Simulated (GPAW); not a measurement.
# HfS2 (P-3m1): refractive index against wavelength

The refractive index of HfS2 (P-3m1) along x below the direct gap (1.92 eV on the mesh) is read from one computed spectrum, n = √(Re ε). x, y and z are the Cartesian axes of the input cell.

Cell: a, b, c = 3.640, 3.640, 6.056 Å (primitive vectors), 3 atoms.

Method: GPAW 26.7.0, PBE, RPA, k-mesh 12×12×5, local fields up to 50 eV, Lorentzian half width 0.15 eV.

Launch of the response step: `OMP_NUM_THREADS=1 python df.py`. The run took 2.4 min, its band step included, on 1 thread of Arm Neoverse V1, with other jobs on the host.

| wavelength (nm) | photon energy E (eV) | n |
| --- | --- | --- |
| 3000 | 0.413 | 2.9479 |
| 2000 | 0.620 | 2.9723 |
| 1550 | 0.800 | 3.0032 |
| 1310 | 0.946 | 3.0362 |
| 1064 | 1.165 | ? |

In the single-oscillator model n² − 1 = E₀E_d/(E₀² − E²), so 1/(n² − 1) = E₀/E_d − E²/(E₀E_d) is linear in E².

Working, on the rows shown:

| x = E² (eV²) | y = 1/(n² − 1) |
| --- | --- |
| 0.170801 | 0.130037 |
| 0.384302 | 0.127639 |
| 0.639837 | 0.124701 |
| 0.895757 | 0.121677 |

Means: x̄ = 0.52267, ȳ = 0.12601. Σ(x − x̄)(y − ȳ) = -0.003413, Σ(x − x̄)² = 0.2959. Slope = -0.003413 / 0.2959 = -0.01153; intercept = ȳ − slope · x̄ = 0.13204. Turned back into n, the line misses the rows shown by at most 0.00041.

What does the fit predict for the withheld row, and how well does it do?

At x = 1.3578 the line gives y = 0.11638, that is 3.0972. The run gave 3.1022, so the extrapolation is off by 0.005, 3 % of the range in the table.

Refitted with all rows, the slope is -0.01186 and the intercept 0.13218. These give E₀ = √(intercept/−slope) = 3.34 eV and E_d = E₀/intercept = 25.3 eV; E₀ is 1.7 times the direct gap. The electronic limit at long wavelengths, without lattice vibrations, is n = √(1 + 1/intercept) = 2.927. Excitons are left out; PBE gaps are as a rule too small. The values come from a sum over the points of one k-mesh and carry its error, which grows as the direct gap shrinks. This version of GPAW has incomplete matrix elements in the optical limit, which can lower ε − 1 by up to a tenth where first-row anions or d states rule. Spin-orbit coupling is left out.
